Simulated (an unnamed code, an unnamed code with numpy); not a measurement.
## AlP: Seebeck coefficient, 600 K against p-type doping, fitted and tested on a withheld row

The database entry behind the starting cell differs from later determinations by our own check (0.1 to 0.3 % short, probably kX units), so it need not match the best structure at ambient conditions.

System: AlP, 1 Al and 1 P in the cell, space group F-43m. Cell as run: a = 3.854, b = 3.854, c = 3.854 Å, angles 60.0, 60.0, 60.0°, 2 atoms. From the study “AlP: band edges, effective masses and transport”.

Method: DFT LDA, scalar-relativistic, plane waves, norm-conserving pseudopotentials (unnamed code). Settings shared by all rows: cutoff 653.073 eV, Gaussian occupations. Semilocal functionals usually give gaps that are too small, and light masses that are too light along with them. The cell is held at the given size, where this functional leaves a pressure of -1.2 GPa; gaps, masses and elastic constants belong to that cell. Without spin–orbit coupling the valence top is threefold; the coupling would split off one band and change the heavy-hole masses.

Boltzmann transport in rigid bands with a constant relaxation time, without phonon drag. Mean of the diagonal.

Computed values, one withheld:

```
p-type doping (cm⁻³)  Seebeck coefficient, 600 K (μV/K)
            1.000e17                              886.6
            1.000e18                              688.2
            3.000e18                              593.6
            1.000e19                              489.9
            3.000e19                              395.6
            1.000e20                              293.0
            3.000e20                                  ?
            1.000e21                              115.5
```

**Question.** Choose a law, fit it, and give the withheld Seebeck coefficient, 600 K (p-type doping = 3.000e20 cm⁻³).

**Law.** For a non-degenerate semiconductor the Seebeck coefficient moves by (k/e) ln 10 = 198 μV/K for each decade of carriers, a straight line in log10 n. Only rows with |S| over 200 μV/K (a picked bound, near the onset of degeneracy) and past any maximum of |S| are used. In symbols, S = c0 + c1 log10 n, with Seebeck coefficient, 600 K in μV/K.

**Fit.** Least squares on 6 rows: the means are 18.659 for log10 n and 557.817 for the value; the sums about the means are Sxx = 5.80337 and Sxy = -1148.86. So c1 = Sxy/Sxx = -197.964 and c0 = 557.817 − c1 × 18.659 = 4251.63.

```
p-type doping (cm⁻³)  log10 n  computed     fit  computed − fit
            1.000e17       17     886.6  886.24            0.36
            1.000e18       18     688.2  688.28           -0.08
            3.000e18   18.477     593.6  593.85           -0.25
            1.000e19       19     489.9  490.31           -0.41
            3.000e19   19.477     395.6  395.89           -0.29
            1.000e20       20     293.0  292.35            0.65
```

The slope is -198 μV/K a decade, 100 % of the non-degenerate 198.

**Prediction.** At p-type doping = 3.000e20 cm⁻³, log10 n = 20.477, so the law predicts 197.92 μV/K. The computed value is 202.2 μV/K, 4.28 above the prediction (2.2 % of it). The row lies beyond the fitted rows, so this is an extrapolation. The miss is 11 times the rms residual of the fit, 0.38.

Measured cost of this study's runs, whether or not they are used above (unnamed code, LDA, AlP, 2 atoms, cutoff 653.1 eV), all on 4 threads of Arm Neoverse V2, shared host:

| run | k-mesh | dense mesh | wall time |
| --- | --- | --- | --- |
| SCF | 6×6×6 | – | 0.85 s |
| SCF | 8×8×8 | – | 0.77 s |
| SCF, dense-mesh levels and bands, from a saved state | 8×8×8 | 16×16×16 | 3.4 s |
| SCF and states at listed k-points, from a saved state | 8×8×8 | – | 2.4 s |

Each time is that of one step. Some steps read the files of earlier runs, which need not all be listed here.

[Launcher and loader lines and one remark on files are left out of these logs.]

[Logs are printed without paths, hosts, clocks, repeated set-up lines and the standing remarks that a program may print on its own settings, such as how far it seeks lower states.]

[Hosts, paths, dates, database ids (printed as entryN), source tags and the programs' standing remarks are cut or masked in the printed files.]
